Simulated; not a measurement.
# Sharvin conductance of Cr (Im-3m)

Aim: how many channels does Cr (Im-3m) offer at the Fermi level, and how does that depend on direction?

Program: an electronic-structure code. Level of theory: plane-wave DFT, PBE, PAW files; ballistic transport by layer matching (Landauer), zero bias. Results are calculated unless marked as measured.

Report form: the programs' logs are mostly left out.

### 1. The starting structure

The structure is cubic, space group Im-3m (No. 229). Conventional cell: a = 2.884 Å, b = 2.884 Å, c = 2.884 Å, α = 90.00°, β = 90.00°, γ = 90.00°. Nearest to Cr lie 8 Cr at 2.50 Å.

### 2. The bulk crystal

A single point of the primitive cell comes first: the pressure and the density of states show where the cell and the Fermi level stand, and the states by energy give velocity sums over the whole Fermi surface.

Input file input.yaml:

```yaml
crystal:
  lattice:
    - [-1.44195, 1.44195, 1.44195]
    - [1.44195, -1.44195, 1.44195]
    - [1.44195, 1.44195, -1.44195]
  atoms:
    - { symbol: Cr, position: [0.0, 0.0, 0.0] }
hamiltonian:
  xc: pbe
scf:
  occupations: { method: fermi_dirac, width: 0.05 }
kpoints:
  mp_grid: { grid: [20, 20, 20] }
output:
  states_by_energy: { minimum_broadening: 0.025 }
  dos: { projected: false, e_range: [-8, 6], de: 0.05 }
  forces: true
  stress: true
```

On the command line:

```console
dft run input.yaml --threads 4 --pin off --max-ram 15360MiB --backend cpu --events-out ev --progress --plain --runs-dir out
```

The job ended after 44 s (4 threads of Arm Neoverse V1, shared host; peak memory 0.92 GiB).

This run has no spin polarisation, although Cr can carry a moment.

This step gave:

```
free energy             : -3377.7272 eV
energy at zero smearing : -3377.7244 eV
Fermi energy            : 18.62 eV
pressure                : -8.975 GPa
```

The density of states has structure finer than the step of the table below, so its rows give means over 0.5 eV, whole bins alone (the curve runs from -8 to 1.45 eV). Peaks (eV: height): -3.35: 1.92, -2.30: 3.15, -1.35: 2.71.

Cut short of the highest computed levels, where the bands run out. Density of states against energy, zero at the Fermi level; means over each step:

energy (eV), density of states (states/eV a cell) and a bar:
```
     -7.5       0.03 
     -7.0       0.06 
     -6.5       0.09 #
     -6.0       0.11 #
     -5.5       0.15 #
     -5.0       0.20 ##
     -4.5       0.35 ####
     -4.0       0.92 ###########
     -3.5       1.42 #################
     -3.0       0.99 ###########
     -2.5       1.37 ################
     -2.0       1.95 #######################
     -1.5       2.04 ########################
     -1.0       1.46 #################
     -0.5       0.57 ######
      0.0       0.71 ########
      0.5       1.64 ###################
      1.0       2.54 ##############################
```

The pressure of -9.0 GPa shows that this functional would shrink the cell, by an amount that the stiffness sets; the lattice is kept as given.

### 3. Current along the normal of (100)

The cell is set up so that its first two vectors span the (100) plane. A perfect crystal passes every channel, so the count of right-moving states at the Fermi level is the result. The mesh across the current, 28×28, is finer than the density's, because channels open and close sharply across the zone. Energies from -0.27 to 0.27 eV in steps of 0.036 eV cover the slope of the Fermi function at 300 K, so the program can form a conductance.

System of this step: Cr. Symmetry: Im-3m, No. 229, cubic system. The conventional cell has a = 2.884 Å, b = 2.884 Å, c = 2.884 Å, α = 90.00°, β = 90.00°, γ = 90.00°. Nearest to Cr lie 8 Cr at 2.50 Å. built on the (1 0 0) plane.

Input file input.yaml:

```yaml
crystal:
  lattice:
    - [2.8839, 0.0, 0.0]
    - [0.0, 2.8839, 0.0]
    - [0.0, 0.0, 2.8839]
  atoms:
    - { symbol: Cr, position: [0.0, 0.0, 0.0] }
    - { symbol: Cr, position: [0.5, 0.5, 0.5] }
hamiltonian:
  xc: pbe
scf:
  occupations: { method: fermi_dirac, width: 0.05 }
kpoints:
  mp_grid: { grid: [14, 14, 14] }
output:
  transmission:
    leads: [[0, 0]]
    kmesh: [28, 28]
    e_range: [-0.27, 0.27]
    de: 0.036
```

It took 38 s on 4 threads; peak memory 0.33 GiB; 2.1 min of CPU time.

Numbers from this step:

| Quantity | Value |
| --- | --- |
| free energy | -6755.4537 eV |
| energy at zero smearing | -6755.4478 eV |
| Fermi energy | 18.64 eV |
| cell area | 8.317 Å² |
| ballistic conductance of the lead | 1.26e15 S/m² |
| estimated errors of the lead's conductance | 0, 4.5, 0.5 % (band edges, k-mesh, distance from neutral) |
| lead conductance per cell | 1.352 G₀ |

Per spin. Open channels, zone mean, lead against energy, zero at the Fermi level:

| energy (eV) | open channels, zone mean, lead |
| --- | --- |
| -0.270 | 1.22 |
| -0.234 | 1.23 |
| -0.198 | 1.23 |
| -0.162 | 1.28 |
| -0.126 | 1.31 |
| -0.090 | 1.29 |
| -0.054 | 1.33 |
| -0.018 | 1.36 |
| 0.018 | 1.32 |
| 0.054 | 1.39 |
| 0.090 | 1.40 |
| 0.126 | 1.47 |
| 0.162 | 1.50 |
| 0.198 | 1.56 |
| 0.234 | 1.64 |
| 0.270 | 1.78 |

Open channels over k1 and k2. At -0.0180 eV from the Fermi level (the log's summary may quote the solved energy on the other side of it).

Ten even steps from '0' (0.00) to '9' (4.00), each cell a mean:
```
5542000000099999990000000245
2321000000056999650000000123
0000000000024686420000000000
0000000000025676520000000000
0000000000234464432000000000
0000000012355555553210000000
0000000124555545555421000000
1110002245555555555542200011
9982333444499999994444333289
9996565555599999995555565699
9999676555599999995555676999
9998565555599999995555565899
9982333444499999994444333289
3320002355566666665553200023
0000000224555555555422000000
0000000012444444444210000000
0000000001235565532100000000
0000000000024676420000000000
0000000000024575420000000000
1320000000045999540000000023
4432000000089999980000000234
4440000000099999990000000044
```
Columns: k1 (b1) from -0.5 to 0.464; rows upwards: k2 (b2) from -0.5 to 0.464.

K parallel (0, 0); listed up to 1.5 Å⁻¹. The Im kz of the slowest decaying states by energy, zero at the Fermi level:

| energy (eV) | decay 1 (Å⁻¹) | decay 2 (Å⁻¹) | decay 3 (Å⁻¹) |
| --- | --- | --- | --- |
| -0.270 | 0.53 | 0.814 | 0.898 |
| -0.234 | 0.531 | 0.825 | 0.888 |
| -0.198 | 0.532 | 0.836 | 0.879 |
| -0.162 | 0.533 | 0.846 | 0.869 |
| -0.126 | 0.534 | 0.855 | 0.859 |
| -0.090 | 0.535 | 0.849 | 0.864 |
| -0.054 | 0.536 | 0.839 | 0.873 |
| -0.018 | 0.537 | 0.828 | 0.881 |
| 0.018 | 0.537 | 0.817 | 0.889 |
| 0.054 | 0.538 | 0.806 | 0.897 |
| 0.090 | 0.539 | 0.794 | 0.904 |
| 0.126 | 0.540 | 0.783 | 0.911 |
| 0.162 | 0.541 | 0.771 | 0.918 |
| 0.198 | 0.541 | 0.758 | 0.924 |
| 0.234 | 0.542 | 0.745 | 0.931 |
| 0.270 | 0.543 | 0.732 | 0.937 |

The program's largest error estimate for it is 4.5 %, from the k-mesh.

By hand: G/A = G0 N/A = 7.748×10⁻⁵ S × 1.352 / 8.317×10⁻²⁰ m² = 1.26×10¹⁵ S/m², with N the thermal mean of the channels per spin.

### 4. Current along the normal of (110)

The cell is set up so that its first two vectors span the (110) plane. A perfect crystal passes every channel, so the count of right-moving states at the Fermi level is the result.

This run holds the same structure in another cell (a 2.884 → 2.498 Å, b 2.884 → 2.498 Å, c 2.884 → 4.078 Å, γ 90.0 → 109.5°).

Input file input.yaml:

```yaml
crystal:
  lattice:
    - [2.497530662, 0.0, 0.0]
    - [-0.8325102207, 2.3546944897, 0.0]
    - [0.0, 0.0, 4.0784504925]
  atoms:
    - { symbol: Cr, position: [0.0, 0.0, 0.0] }
    - { symbol: Cr, position: [0.5, 0.5, 0.5] }
hamiltonian:
  xc: pbe
scf:
  occupations: { method: fermi_dirac, width: 0.05 }
kpoints:
  mp_grid: { grid: [17, 17, 10] }
output:
  transmission:
    leads: [[0, 0]]
    kmesh: [34, 34]
    e_range: [-0.27, 0.27]
    de: 0.036
```

The job ended after 64 s (4 threads; peak memory 0.45 GiB).

Numbers from this step:

```yaml
free_energy: -6755.4549 eV
energy_at_zero_smearing: -6755.4495 eV
fermi_energy: 18.63 eV
cell_area: 5.881 Å²
ballistic_conductance_of_the_lead: 1.12e15 S/m²
estimated_errors_of_the_lead_s_conductance: 0, 6.6, 0.7 % (band edges, k-mesh, distance from neutral)
lead_conductance_per_cell: 0.8512 G₀
```

Per spin. Table of open channels, zone mean, lead by energy, zero at the Fermi level:

| energy (eV) | open channels, zone mean, lead |
| --- | --- |
| -0.270 | 0.770 |
| -0.234 | 0.784 |
| -0.198 | 0.811 |
| -0.162 | 0.853 |
| -0.126 | 0.860 |
| -0.090 | 0.863 |
| -0.054 | 0.832 |
| -0.018 | 0.817 |
| 0.018 | 0.844 |
| 0.054 | 0.913 |
| 0.090 | 0.929 |
| 0.126 | 0.955 |
| 0.162 | 0.998 |
| 0.198 | 1.02 |
| 0.234 | 1.04 |
| 0.270 | 1.21 |

Open channels over k1 and k2. At -0.0180 eV from the Fermi level (the log's summary may quote the solved energy on the other side of it).

Ten even steps from '_' (0.00) to '@' (3.00), each cell a mean:
```
********--------______________==**********____________--------++****
********--------________________..********____________----------==**
----------------::__________________________....______--------------
------------%%%%**++++____________________::----::::__--------------
..........==%%%%********--________________--------------............
__________..**************++______________--------------::__________
____________--********%%%%%%..............++++++----------..________
________________++****@@@@%%----------------++**----------::________
__________________::::****------++++++--------==..........____------
****..________________------==**********==------______________******
******==______________------**************------______________******
********______________------++**********++------________________==**
..******______________--------==******==--------__________________..
__________..----------**==----------------**@@@@****::______________
__________::----------****++::::::::::::::@@@@@@******++____________
____________----------------______________****************__________
____________..--------------______________..++********####==________
----------------..----------__________________--******@@@@----------
----------------______::::__________________________++====----------
++++------------____________--------__________________--------++++++
******==--------____________**********..______________--------******
********--------____________::**********______________--------******
```
Columns: k1 (b1) from -0.5 to 0.471; rows upwards: k2 (b2) from -0.5 to 0.471.

K parallel (0, 0); listed up to 1.5 Å⁻¹. The Im kz of the slowest decaying states by energy, zero at the Fermi level:

| energy (eV) | decay 1 (Å⁻¹) | decay 2 (Å⁻¹) | decay 3 (Å⁻¹) |
| --- | --- | --- | --- |
| -0.270 | 0.489 | 0.552 | 1.24 |
| -0.234 | 0.488 | 0.565 | 1.24 |
| -0.198 | 0.487 | 0.578 | 1.23 |
| -0.162 | 0.485 | 0.591 | 1.22 |
| -0.126 | 0.483 | 0.603 | 1.21 |
| -0.090 | 0.480 | 0.615 | 1.20 |
| -0.054 | 0.476 | 0.626 | 1.19 |
| -0.018 | 0.472 | 0.637 | 1.19 |
| 0.018 | 0.468 | 0.648 | 1.18 |
| 0.054 | 0.463 | 0.658 | 1.17 |
| 0.090 | 0.457 | 0.668 | 1.16 |
| 0.126 | 0.451 | 0.678 | 1.15 |
| 0.162 | 0.443 | 0.687 | 1.14 |
| 0.198 | 0.436 | 0.696 | 1.13 |
| 0.234 | 0.427 | 0.705 | 1.12 |
| 0.270 | 0.418 | 0.714 | 1.11 |

The ballistic conductance of the lead is 1.1e15 S/m², 11 % under the 1.3e15 S/m² of the last finished run, no more than the error estimates, leads' steps apart, of 4.5 and 6.6 % together.

### 5. Current along the normal of (111)

The cell is set up so that its first two vectors span the (111) plane. A perfect crystal passes every channel, so the count of right-moving states at the Fermi level is the result.

System of this step: Cr. It takes space group Im-3m (No. 229, cubic). The conventional cell has a = 2.884 Å, b = 2.884 Å, c = 2.884 Å, α = 90.00°, β = 90.00°, γ = 90.00°. Nearest to Cr lie 8 Cr at 2.50 Å. built on the (1 1 1) plane.

Input file input.yaml:

```yaml
crystal:
  lattice:
    - [4.0784504925, 0.0, 0.0]
    - [-2.0392252463, 3.5320417346, 0.0]
    - [0.0, 0.0, 4.9950613239]
  atoms:
    - { symbol: Cr, position: [0.0, 0.0, 0.0] }
    - { symbol: Cr, position: [0.3333333333, 0.6666666667, 0.1666666667] }
    - { symbol: Cr, position: [0.6666666667, 0.3333333333, 0.3333333333] }
    - { symbol: Cr, position: [0.0, 0.0, 0.5] }
    - { symbol: Cr, position: [0.3333333333, 0.6666666667, 0.6666666667] }
    - { symbol: Cr, position: [0.6666666667, 0.3333333333, 0.8333333333] }
hamiltonian:
  xc: pbe
scf:
  occupations: { method: fermi_dirac, width: 0.05 }
kpoints:
  mp_grid: { grid: [11, 11, 8] }
output:
  transmission:
    leads: [[0, 0]]
    kmesh: [24, 24]
    e_range: [-0.27, 0.27]
    de: 0.036
```

Elapsed: 2.8 min, on 4 threads; peak memory 0.62 GiB; 9.9 min of CPU time.

Numbers from this step:

```
free energy                                : -20266.3609 eV
energy at zero smearing                    : -20266.3436 eV
Fermi energy                               : 18.62 eV
cell area                                  : 14.41 Å²
ballistic conductance of the lead          : 1.20e15 S/m²
estimated errors of the lead's conductance : 0, 3.3, 0.5 % (band edges, k-mesh, distance from neutral)
lead conductance per cell                  : 2.234 G₀
```

Per spin. The open channels, zone mean, lead by energy, zero at the Fermi level:

| energy (eV) | open channels, zone mean, lead |
| --- | --- |
| -0.270 | 2.02 |
| -0.234 | 2.05 |
| -0.198 | 2.00 |
| -0.162 | 2.02 |
| -0.126 | 2.09 |
| -0.090 | 2.08 |
| -0.054 | 2.13 |
| -0.018 | 2.21 |
| 0.018 | 2.24 |
| 0.054 | 2.33 |
| 0.090 | 2.33 |
| 0.126 | 2.38 |
| 0.162 | 2.45 |
| 0.198 | 2.59 |
| 0.234 | 2.68 |
| 0.270 | 2.78 |

Open channels over k1 and k2. At -0.0180 eV from the Fermi level (the log's summary may quote the solved energy on the other side of it).

Ten even steps from '_' (0.00) to '@' (5.00):
```
%%%%%%%%==::____::==%%%%%%%%%%%%**::____::**%%%%
%%%%@@@@%%==::::::==%%@@@@%%%%%%**::______::**%%
**%%@@%%@@====::::====@@%%@@%%****::________::**
::==%%@@%%****======****%%@@%%==::::__________::
__::====******========******====::______________
____::==****==============****==::______________
____::::========================::::____::::::::
::::::::==========================::::::::******
**========================================**%%%%
%%%%%%==**==========================**==%%%%%%%%
%%%%@@@@****========================****@@@@%%%%
%%%%@@%%%%**==========================**%%%%@@%%
%%%%%%@@@@****========================****@@@@%%
%%%%%%%%%%==**==========================**==%%%%
**%%%%**========================================
::******::::::::==========================::::::
__::::::::____::::========================::::__
________________::==****==============****==::__
________________::====******========******====::
::::__________::::==%%@@%%****======****%%@@%%==
****::________::****%%@@%%@@====::::====@@%%@@%%
%%%%**::______::**%%%%%%@@@@%%==::::::==%%@@@@%%
%%%%%%**::____::**%%%%%%%%%%%%==::____::==%%%%%%
%%%%%%**::______::**%%%%%%%%%%**::______::**%%%%
```
Columns: k1 (b1) from -0.5 to 0.458; rows upwards: k2 (b2) from -0.5 to 0.458.

K parallel (0, 0); listed up to 1.5 Å⁻¹. The Im kz of the slowest decaying states by energy, zero at the Fermi level:

| energy (eV) | decay 1 (Å⁻¹) | decay 2 (Å⁻¹) | decay 3 (Å⁻¹) | decay 4 (Å⁻¹) |
| --- | --- | --- | --- | --- |
| -0.270 | 0.509 | 0.614 | 0.657 | 1.27 |
| -0.234 | 0.513 | 0.614 | 0.656 | 1.26 |
| -0.198 | 0.516 | 0.614 | 0.655 | 1.26 |
| -0.162 | 0.520 | 0.614 | 0.654 | 1.25 |
| -0.126 | 0.523 | 0.613 | 0.652 | 1.25 |
| -0.090 | 0.527 | 0.613 | 0.650 | 1.25 |
| -0.054 | 0.530 | 0.612 | 0.647 | 1.24 |
| -0.018 | 0.533 | 0.610 | 0.644 | 1.24 |
| 0.018 | 0.536 | 0.609 | 0.640 | 1.23 |
| 0.054 | 0.540 | 0.607 | 0.636 | 1.23 |
| 0.090 | 0.543 | 0.605 | 0.632 | 1.22 |
| 0.126 | 0.546 | 0.602 | 0.627 | 1.22 |
| 0.162 | 0.549 | 0.600 | 0.622 | 1.22 |
| 0.198 | 0.552 | 0.597 | 0.616 | 1.21 |
| 0.234 | 0.555 | 0.594 | 0.609 | 1.21 |
| 0.270 | 0.558 | 0.590 | 0.602 | 1.20 |

The ballistic conductance of the lead is 1.2e15 S/m², 7.1 % over the 1.1e15 S/m² of the last finished run, no more than the error estimates, leads' steps apart, of 6.6 and 3.3 % together.

[end of part 1 of 2]

[Logs are printed without paths, hosts, clocks, repeated set-up lines and the standing remarks that a program may print on its own settings, such as how far it seeks lower states.]

[Hosts, paths, dates, database ids (printed as entryN), source tags and the programs' standing remarks are cut or masked in the printed files.]
